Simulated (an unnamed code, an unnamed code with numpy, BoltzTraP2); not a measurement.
# MgO: band edges, effective masses and transport, part 2 of 3

Wanted: the gap, valleys, effective masses and constant-relaxation-time transport of MgO.

unnamed code; DFT PBEsol, scalar-relativistic, plane waves, PAW.

So far, gap on the ground-state mesh (eV): step 2 (a first look on a coarse mesh) 3.32; step 3 (relaxing cell and atoms, k-mesh 9×9×6, smearing width 0.02 eV) 3.27. The relaxed cell has a = 3.494, c = 4.194 Å (conventional setting).

## Step 5: Bands over the whole zone

Transport needs the bands over the whole zone. They are solved at fixed density on 21×21×14 points, with empty bands.

input.yaml reads:

```yaml
crystal:
  lattice:
    - [3.4939500481, 0.0, 0.0]
    - [-1.7469750241, 3.0258495012, 0.0]
    - [0.0, 0.0, 4.1940264038]
  atoms:
    - { symbol: Mg, position: [0.6666666667, 0.3333333333, 0.75] }
    - { symbol: Mg, position: [0.3333333333, 0.6666666667, 0.25] }
    - { symbol: O, position: [0.6666666667, 0.3333333333, 0.25] }
    - { symbol: O, position: [0.3333333333, 0.6666666667, 0.75] }
kpoints:
  mp_grid: { grid: [9, 9, 6] }
  band_path:
    path:
      - [[0.0, 0.0, 0.0], [0.5, 0.0, 0.0], [0.33333333, 0.33333333, 0.0], [0.0, 0.0, 0.0], [0.0, 0.0, 0.5], [0.5, 0.0, 0.5], [0.33333333, 0.33333333, 0.5], [0.0, 0.0, 0.5]]
      - [[0.5, 0.0, 0.5], [0.5, 0.0, 0.0]]
      - [[0.33333333, 0.33333333, 0.5], [0.33333333, 0.33333333, 0.0]]
    npoints: 8
hamiltonian:
  xc: pbesol
scf:
  occupations: { method: gaussian, width: 0.01 }
  n_extra_bands: 10
output:
  eigenvalues: true
  boltztrap: { nscf_kmesh: [21, 21, 14] }
checkpoint:
  read: start.run
  write: ck
  compress: false
  write_wavefunctions: false
  write_every: 100000
```

Started as:

```
$ dft run input.yaml --threads 2 --pin off --max-ram 5120MiB --backend cpu --events-out ev --progress --plain --runs-dir out
```

Numbers of over 12 decimals in the logs are rounded to 6 here.

What it wrote:

```text
Warning: checkpoint.read: basis.xc_grid differs: saved 2, current 1 (points along each axis for each point of the dense box; where the key is left out runs that use forces, runs that use the stress, dielectric runs by a finite field, finite-displacement phonons, runs of phonons.displacement_patterns under a GGA or a meta-GGA, phonons by method: dfpt, dielectric runs by the response, runs on support functions, runs on [...]
[...]
Crystal: 4 atoms, lattice volume = 44.340 Å³
Basis set: ecut = 420 eV, 837 PW (Γ)
Bands: 26, of which v1, the nominal top of the filled ones, is band 16 counted from 1 (15 counted from 0)
Symmetry: 24 space group operations
[...]
k-points: 48 of 486
[...]
SCF iter   2: F=-4951.481941 eV  HF=-4951.481941 eV  |F-HF|=4.03e-9  |Δ(HF+E_count)|=   7.38e-8  Δρ=4.59e-6  dr2=1.88e-9  ethr=2.49e-11  ⟨swp⟩=3.8  Hψ=3434  notcnv=0
SCF 1 converged in 2 iterations: F = -4951.481941 eV  dr2 = 1.88e-9
[...]
NSCF: frozen V_eff on 75 k-points
[...]
SCF converged after 2 iterations
Free energy (F): -4951.481941 eV
[...]
Internal energy: -4951.481941 eV  (E = F + TS)
E sigma→0 (E₀):  -4951.481941 eV
Fermi energy:    7.637425 eV
[...]
--- Band table (eV; the first three rows and the last of 48) ---
  k-point 0: bands = [... 12 lower, 4.2727, 5.1980, 5.1980, 6.0002, 9.2747, 15.3161, 18.0235, 18.3882, ... 6 higher]
  k-point 1: bands = [... 12 lower, 4.3294, 5.1312, 5.1312, 5.4822, 9.8282, 14.8064, 18.2916, 18.2916, ... 6 higher]
  k-point 2: bands = [... 12 lower, 4.4896, 4.4945, 4.9525, 4.9525, 10.9797, 13.6579, 18.3127, 18.3127, ... 6 higher]
  k-point 47: bands = [... 12 lower, 3.5136, 3.5136, 5.6206, 5.6206, 13.9784, 13.9784, 16.6866, 16.6866, ... 6 higher]
```

Run time: 14 s. Hardware: 2 threads of Arm Neoverse N1, shared host; peak memory 0.41 GiB.

This step gave:

```yaml
free_energy: -4951.4819 eV
energy_per_atom: -1237.8705 eV
```

Electronic bands along the path, in eV, zero at the Fermi level of the run; v1 is the highest filled band, c1 the lowest empty one:

```tsv
point	v4	v3	v2	v1	c1	c2
Γ	-3.37	-2.44	-2.44	-1.64	1.64	7.68
halfway	-3.71	-3.26	-2.26	-2.12	3.61	8.34
M	-3.97	-3.61	-2.94	-2.16	5.20	7.28
halfway	-3.86	-3.63	-3.06	-2.36	5.35	7.57
K	-3.83	-3.45	-3.45	-2.53	5.50	7.19
halfway	-4.00	-3.18	-2.33	-2.26	4.04	8.33
Γ	-3.37	-2.44	-2.44	-1.64	1.64	7.68
halfway	-3.24	-2.63	-2.58	-2.58	2.73	6.64
A	-2.92	-2.92	-2.92	-2.92	4.67	4.67
halfway	-3.05	-3.05	-2.57	-2.57	5.16	5.16
L	-3.17	-3.17	-2.46	-2.46	5.52	5.52
halfway	-3.70	-3.70	-2.17	-2.17	5.89	5.89
H	-4.12	-4.12	-2.02	-2.02	6.34	6.34
halfway	-3.27	-3.27	-2.40	-2.40	5.33	5.33
A	-2.92	-2.92	-2.92	-2.92	4.67	4.67
jump to L	-3.17	-3.17	-2.46	-2.46	5.52	5.52
halfway	-3.75	-3.36	-2.49	-2.26	5.31	6.11
M	-3.97	-3.61	-2.94	-2.16	5.20	7.28
jump to H	-4.12	-4.12	-2.02	-2.02	6.34	6.34
halfway	-4.78	-3.07	-2.49	-2.49	5.73	6.97
K	-3.83	-3.45	-3.45	-2.53	5.50	7.19
```

The electronic bands as a text plot (rows in eV, shown from -5.6 to 4.7 only):

```
    4.5 |    +                    +                   +
    4.0 |               +        +
    3.6 |   +
    3.2 |                +      +
    2.7 |  +                   +
    2.3 | +               +
    1.9 |+                 ++++
    1.4 |
    1.0 |
    0.6 |
    0.2 |
   -0.3 |
   -0.7 |
   -1.1 |
   -1.6 |**                ***
   -2.0 |  ** ***        **   *             *****       *  **
   -2.4 |******  ***************      ******     ***   * **  ** *
   -2.8 | *    ***    *  **    *******              *****  *   *
   -3.3 |*****    *******  ******     *****       **    *    ** *
   -3.7 | ************   **      *         **   **     ******
   -4.1 |  ** ****** *****        **         ***     **   **   **
   -4.6 |    *         **        *  **             **    *  *
   -5.0 | *** **      ** **    **     *           *    **    ***
   -5.4 |*      ******     ****        ***********     ******   *
         Γ      M   K        Γ    A      L   H       A|L  M|H   K
```

The path shows a direct gap of 3.27 eV (valence top at Γ, conduction bottom at Γ).

## Step 6: Curvature at the band edges

Central differences along 13 directions give the curvature at each extremum. Two step lengths are used, which the caption names.

input.yaml, the sections that differ from step 5:

```yaml
kpoints:
  mp_grid: { grid: [9, 9, 6] }
output:
  eigenvalues: true
  eigenstates:
    kpoints:
      - [0.0, 0.0, 0.0]
      - [0.004448635, -0.002224318, 0.0]
      - [0.0, 0.003852631, 0.0]
      - [0.0, 0.0, 0.00534]
      - [0.00314566, 0.001151392, 0.0]
      - [0.00314566, -0.004297052, 0.0]
      - [0.00314566, -0.00157283, 0.00377595]
      - [0.00314566, -0.00157283, -0.00377595]
      [... 151 more points cut here ...]
# crystal, hamiltonian, scf, checkpoint: as in step 5
```

What it wrote:

```text
[...]
Crystal: 4 atoms, lattice volume = 44.340 Å³
Basis set: ecut = 420 eV, 837 PW (Γ)
Bands: 26, of which v1, the nominal top of the filled ones, is band 16 counted from 1 (15 counted from 0)
Symmetry: 24 space group operations
[...]
k-points: 48 of 486
[...]
SCF iter   2: F=-4951.481941 eV  HF=-4951.481941 eV  |F-HF|=4.03e-9  |Δ(HF+E_count)|=   7.38e-8  Δρ=4.59e-6  dr2=1.88e-9  ethr=2.49e-11  ⟨swp⟩=3.8  Hψ=3434  notcnv=0
SCF 1 converged in 2 iterations: F = -4951.481941 eV  dr2 = 1.88e-9
[...]
SCF converged after 2 iterations
Free energy (F): -4951.481941 eV
[...]
Internal energy: -4951.481941 eV  (E = F + TS)
E sigma→0 (E₀):  -4951.481941 eV
Fermi energy:    7.637425 eV
[...]
--- Band table (eV; the first three rows and the last of 48) ---
  k-point 0: bands = [... 12 lower, 4.2727, 5.1980, 5.1980, 6.0002, 9.2747, 15.3161, 18.0235, 18.3882, ... 6 higher]
  k-point 1: bands = [... 12 lower, 4.3294, 5.1312, 5.1312, 5.4822, 9.8282, 14.8064, 18.2916, 18.2916, ... 6 higher]
  k-point 2: bands = [... 12 lower, 4.4896, 4.4945, 4.9525, 4.9525, 10.9797, 13.6579, 18.3127, 18.3127, ... 6 higher]
  k-point 47: bands = [... 12 lower, 3.5136, 3.5136, 5.6206, 5.6206, 13.9784, 13.9784, 16.6866, 16.6866, ... 6 higher]
```

Run time: 6.3 s. Hardware: 2 threads; peak memory 0.31 GiB; 12 s of CPU time.

This step gave:

```
gap                             : 3.275 eV
least direct gap at the extrema : 3.275 eV
```

Principal masses from central differences at 0.008 and 0.03 1/Å; none where several bands meet, where no mass tensor could be fitted or where the gap at the point is too small for a parabola. Band extrema:

```tsv
band	point	k1	k2	k3	valleys in the zone	degeneracy	E - E_VBM (eV)	direct gap there (eV)	m1 (m_e)	m2 (m_e)	m3 (m_e)	DOS mass of one valley (m_e)	conductivity mass (m_e)	non-parabolicity (1/eV)
conduction	Γ	0	0	0	1	1	3.275	3.275	0.334	0.334	0.367	0.345	0.345	-
valence	Γ	0	0	0	1	1	0	3.275	0.388	2.04	2.04	1.17	0.843	-
valence	H	0.3333	0.3333	-0.5	2	2	-0.3796	8.358	-	-	-	-	-	-
```

Cartesian directions of the cell. Directional masses, by row:

```tsv
band	point	branch from the edge	offset from the edge (eV)	m along 100 (m_e)	m along 010 (m_e)	m along 001 (m_e)	m along 110 (m_e)	m along 101 (m_e)	m along 011 (m_e)	m along 111 (m_e)
conduction	Γ	1	0	0.334	0.334	0.367	0.334	0.35	0.35	0.345
valence	Γ	1	0	2.02	2.03	0.386	2.02	0.654	0.654	0.845
valence	H	1	0	2.5	2.48	1.03	2.52	5.68	5.48	8.4
valence	H	2	0	2.5	2.48	1.03	2.52	0.85	0.853	0.948
```

The band alignment (eV, zero at the valence-band maximum):

```tsv
	energy (eV)
conduction Γ	3.27
valence Γ	0.00
valence H	-0.38
valence H	-0.38
```

The refined gap is 3.275 eV, within a few meV of the value on the ground-state mesh.

## Step 7: Transport from the interpolated bands

Boltzmann transport with one relaxation time: doping only moves the chemical potential, and τ drops out of the Seebeck and Hall coefficients.

This step: DFT PBEsol, scalar-relativistic, plane waves, PAW (unnamed code with numpy post-processing).

This step gave:

```yaml
hole_density_of_states_mass_at_300_k: 1.24 m_e, all valleys
electron_density_of_states_mass_at_300_k: 0.349 m_e, all valleys; rough where light
gap_used: 3.275 eV
```

Rigid bands, constant relaxation time; rows that the mesh does not resolve are left out; y agrees with x. Transport, by row, the first 40 of 47 rows:

```tsv
T (K)	doping (cm^-3, + holes)	mu - E_VBM (eV)	S x (uV/K)	S z (uV/K)	sigma/tau x (1/(Ω m s))	sigma/tau z (1/(Ω m s))	kappa_e/tau x (W/(m K s))	kappa_e/tau z (W/(m K s))	S² sigma/tau x (W/(m K² s))	S² sigma/tau z (W/(m K² s))	R_H, B along z (cm³/C)	Lorenz number (1e-8 V²/K²)	conductivity mass (m_e)	minority/majority carriers	mean S with tau ~ 1/DOS (uV/K)
300	-1.00e21	4.122	-12.8	-12	5.71e19	4.85e19	4.17e14	3.54e14	9.33e9	7.01e9	-0.00625	2.43	0.52	2.00e-71	-2.9
300	-3.00e20	3.696	-25.2	-25.2	2.06e19	1.80e19	1.49e14	1.30e14	1.31e10	1.14e10	-0.0208	2.41	0.428	9.60e-64	-12.3
300	-1.00e20	3.486	-50.4	-49.7	7.55e18	6.65e18	5.27e13	4.65e13	1.91e10	1.64e10	-0.0624	2.33	0.389	9.50e-60	-29.7
300	-3.00e19	3.367	-101.7	-100.6	2.38e18	2.13e18	1.53e13	1.37e13	2.46e10	2.15e10	-0.208	2.14	0.368	3.20e-57	-66.9
300	-1.00e19	3.308	-173.2	-171.4	8.07e17	7.31e17	4.80e12	4.33e12	2.42e10	2.15e10	-0.624	1.98	0.36	9.20e-56	-129.2
300	-3.00e18	3.266	-267.3	-265.3	2.44e17	2.22e17	1.38e12	1.25e12	1.74e10	1.56e10	-2.08	1.89	0.357	1.60e-54	-217.8
300	-1.00e18	3.234	-359	-357	8.14e16	7.43e16	4.56e11	4.11e11	1.05e10	9.47e9	-6.25	1.86	0.357	1.60e-53	-307.5
300	-1.00e17	3.173	-556	-554.1	8.14e15	7.44e15	4.53e10	4.08e10	2.52e9	2.28e9	-62.5	1.85	0.356	1.80e-51	-503.5
300	1.00e17	0.1513	725.7	709.6	1.28e15	5.76e15	7.55e9	2.91e10	6.74e8	2.90e9	63.2	1.77	1.02	1.80e-51	658
300	1.00e18	0.0915	527.5	511.5	1.28e16	5.75e16	7.55e10	2.91e11	3.56e9	1.50e10	6.32	1.78	1.02	1.70e-53	459.9
300	3.00e18	0.0627	433.4	417.3	3.84e16	1.72e17	2.27e11	8.75e11	7.21e9	3.00e10	2.11	1.78	1.02	1.90e-54	366
300	1.00e19	0.0298	331.6	315.4	1.28e17	5.68e17	7.61e11	2.92e12	1.40e10	5.65e10	0.633	1.8	1.03	1.60e-55	264.8
300	3.00e19	-0.0032	242.1	225.7	3.80e17	1.66e18	2.32e12	8.77e12	2.23e10	8.47e10	0.211	1.85	1.05	1.50e-56	176.9
300	1.00e20	-0.0495	155	137.3	1.24e18	5.11e18	8.01e12	2.90e13	2.97e10	9.64e10	0.0636	1.98	1.11	7.50e-58	92.7
300	3.00e20	-0.1133	96.3	75.6	3.55e18	1.28e19	2.48e13	8.06e13	3.29e10	7.32e10	0.0213	2.18	1.27	2.10e-59	37.2
300	1.00e21	-0.2254	61.4	37.6	1.10e19	2.85e19	8.37e13	2.10e14	4.15e10	4.03e10	0.00623	2.49	1.67	8.30e-62	3.3
600	-1.00e21	4.118	-25.1	-23.7	5.69e19	4.83e19	8.23e14	6.98e14	3.58e10	2.71e10	-0.00626	2.41	0.522	3.00e-36	-7.3
600	-3.00e20	3.69	-50.5	-50	2.04e19	1.79e19	2.86e14	2.49e14	5.21e10	4.47e10	-0.0208	2.33	0.432	4.00e-32	-26.2
600	-1.00e20	3.475	-95.4	-94.4	7.43e18	6.54e18	9.62e13	8.48e13	6.76e10	5.83e10	-0.0625	2.16	0.395	7.50e-30	-60.7
600	-3.00e19	3.344	-171.2	-169.6	2.32e18	2.07e18	2.76e13	2.45e13	6.80e10	5.94e10	-0.208	1.98	0.378	3.20e-28	-125.6
600	-1.00e19	3.265	-256	-254.1	7.84e17	7.02e17	8.92e12	7.94e12	5.14e10	4.53e10	-0.625	1.89	0.372	4.40e-27	-205.4
600	-3.00e18	3.195	-356	-354	2.36e17	2.12e17	2.64e12	2.35e12	3.00e10	2.66e10	-2.08	1.86	0.37	5.70e-26	-303.3
600	-1.00e18	3.135	-449.5	-447.5	7.89e16	7.09e16	8.76e11	7.80e11	1.59e10	1.42e10	-6.25	1.85	0.37	5.40e-25	-396.2
600	-1.00e17	3.015	-647.5	-645.4	7.90e15	7.10e15	8.74e10	7.79e10	3.31e9	2.96e9	-62.5	1.84	0.369	5.50e-23	-593.8
600	1.00e17	0.3652	845.6	812.8	1.18e15	4.38e15	1.76e10	5.32e10	8.44e8	2.90e9	63.6	2.18	1.25	5.50e-23	749.1
600	1.00e18	0.246	647.3	614.5	1.18e16	4.38e16	1.76e11	5.32e11	4.95e9	1.65e10	6.36	2.19	1.25	5.50e-25	550.8
600	3.00e18	0.189	552.9	520.1	3.54e16	1.31e17	5.27e11	1.60e12	1.08e10	3.55e10	2.12	2.19	1.26	6.10e-26	456.3
600	1.00e19	0.1258	450	417.1	1.18e17	4.35e17	1.76e12	5.33e12	2.39e10	7.57e10	0.636	2.2	1.26	5.40e-27	353.4
600	3.00e19	0.0664	357.9	324.8	3.52e17	1.28e18	5.30e12	1.60e13	4.51e10	1.36e11	0.212	2.23	1.28	5.70e-28	260.9
600	1.00e20	-0.0044	262.6	229.2	1.16e18	4.07e18	1.79e13	5.39e13	7.98e10	2.14e11	0.0636	2.34	1.32	4.30e-29	164.1
600	3.00e20	-0.0823	189.2	156	3.36e18	1.07e19	5.48e13	1.65e14	1.20e11	2.62e11	0.0211	2.62	1.45	3.20e-30	86.4
600	1.00e21	-0.1938	139.1	118.6	1.03e19	2.67e19	1.81e14	5.58e14	1.99e11	3.75e11	0.00614	3.24	1.79	1.10e-31	21.8
900	-3.00e20	3.679	-74.5	-73.5	2.02e19	1.76e19	4.05e14	3.51e14	1.12e11	9.52e10	-0.0209	2.22	0.437	2.40e-21	-40.8
900	-1.00e20	3.456	-132.8	-131.7	7.28e18	6.40e18	1.34e14	1.18e14	1.28e11	1.11e11	-0.0626	2.04	0.403	1.30e-19	-90
900	-3.00e19	3.305	-219.1	-217.5	2.26e18	2.00e18	3.90e13	3.43e13	1.08e11	9.46e10	-0.209	1.91	0.389	3.00e-18	-168.9
900	-1.00e19	3.202	-308	-306.2	7.61e17	6.76e17	1.28e13	1.13e13	7.22e10	6.34e10	-0.626	1.86	0.384	3.40e-17	-254.9
900	-3.00e18	3.103	-409.6	-407.8	2.29e17	2.04e17	3.81e12	3.37e12	3.85e10	3.39e10	-2.09	1.84	0.383	4.10e-16	-355.4
900	-1.00e18	3.015	-503.7	-501.8	7.65e16	6.81e16	1.27e12	1.12e12	1.94e10	1.71e10	-6.26	1.84	0.382	3.80e-15	-449.1
900	-1.00e17	2.836	-701.8	-699.9	7.66e15	6.82e15	1.27e11	1.12e11	3.77e9	3.34e9	-62.6	1.83	0.382	3.80e-13	-647
900	1.00e17	0.6188	951.2	925.5	1.02e15	3.26e15	2.61e10	9.33e10	9.23e8	2.79e9	64.3	3.05	1.6	3.80e-13	816.4
```

Mean of the diagonal. The Seebeck coefficient by p-type doping:

```tsv
p-type doping (cm^-3)	300 K (μV/K)	600 K (μV/K)	900 K (μV/K)
1.0e17	720	835	943
1.0e18	522	636	744
3.0e18	428	542	650
1.0e19	326	439	547
3.0e19	237	347	454
1.0e20	149	252	356
3.0e20	89.4	178	276
1.0e21	53.5	132	211
```

The density of states has structure finer than the step of the table below, so its rows give means over 0.25 eV, whole bins alone (the curve runs from -1.5 to 4.74 eV). Peaks (eV: height): -1.300: 4.06, -1.140: 4.46, -0.540: 5.67.

Table of density of states by energy, zero at the valence-band maximum; means over each step:

```tsv
energy (eV)	density of states (states/eV/cell)
-1.25	3.41
-1.00	3.85
-0.75	5.17
-0.50	4.80
-0.25	0.537
0.00	0.0574
0.25	0
0.50	0
0.75	0
1.00	0
1.25	0
1.50	0
1.75	0
2.00	0
2.25	0
2.50	0
2.75	0
3.00	0
3.25	0.00547
3.50	0.0335
3.75	0.0574
4.00	0.0814
4.25	0.110
4.50	0.141
```

Settings: bands on 21×21×14 points, 2408 star functions (5 a point), sums on 120×120×88; no shift of the gap.

The thermal density-of-states mass of electrons, 0.35 mₑ, agrees with 0.34 mₑ from the curvature and the valley count.

(Part 2 of 3 ends here.)

[Launcher and loader lines and one remark on files are left out of these logs.]

[Logs are printed without paths, hosts, clocks, repeated set-up lines and the standing remarks that a program may print on its own settings, such as how far it seeks lower states.]

[Hosts, paths, dates, database ids (printed as entryN), source tags and the programs' standing remarks are cut or masked in the printed files.]
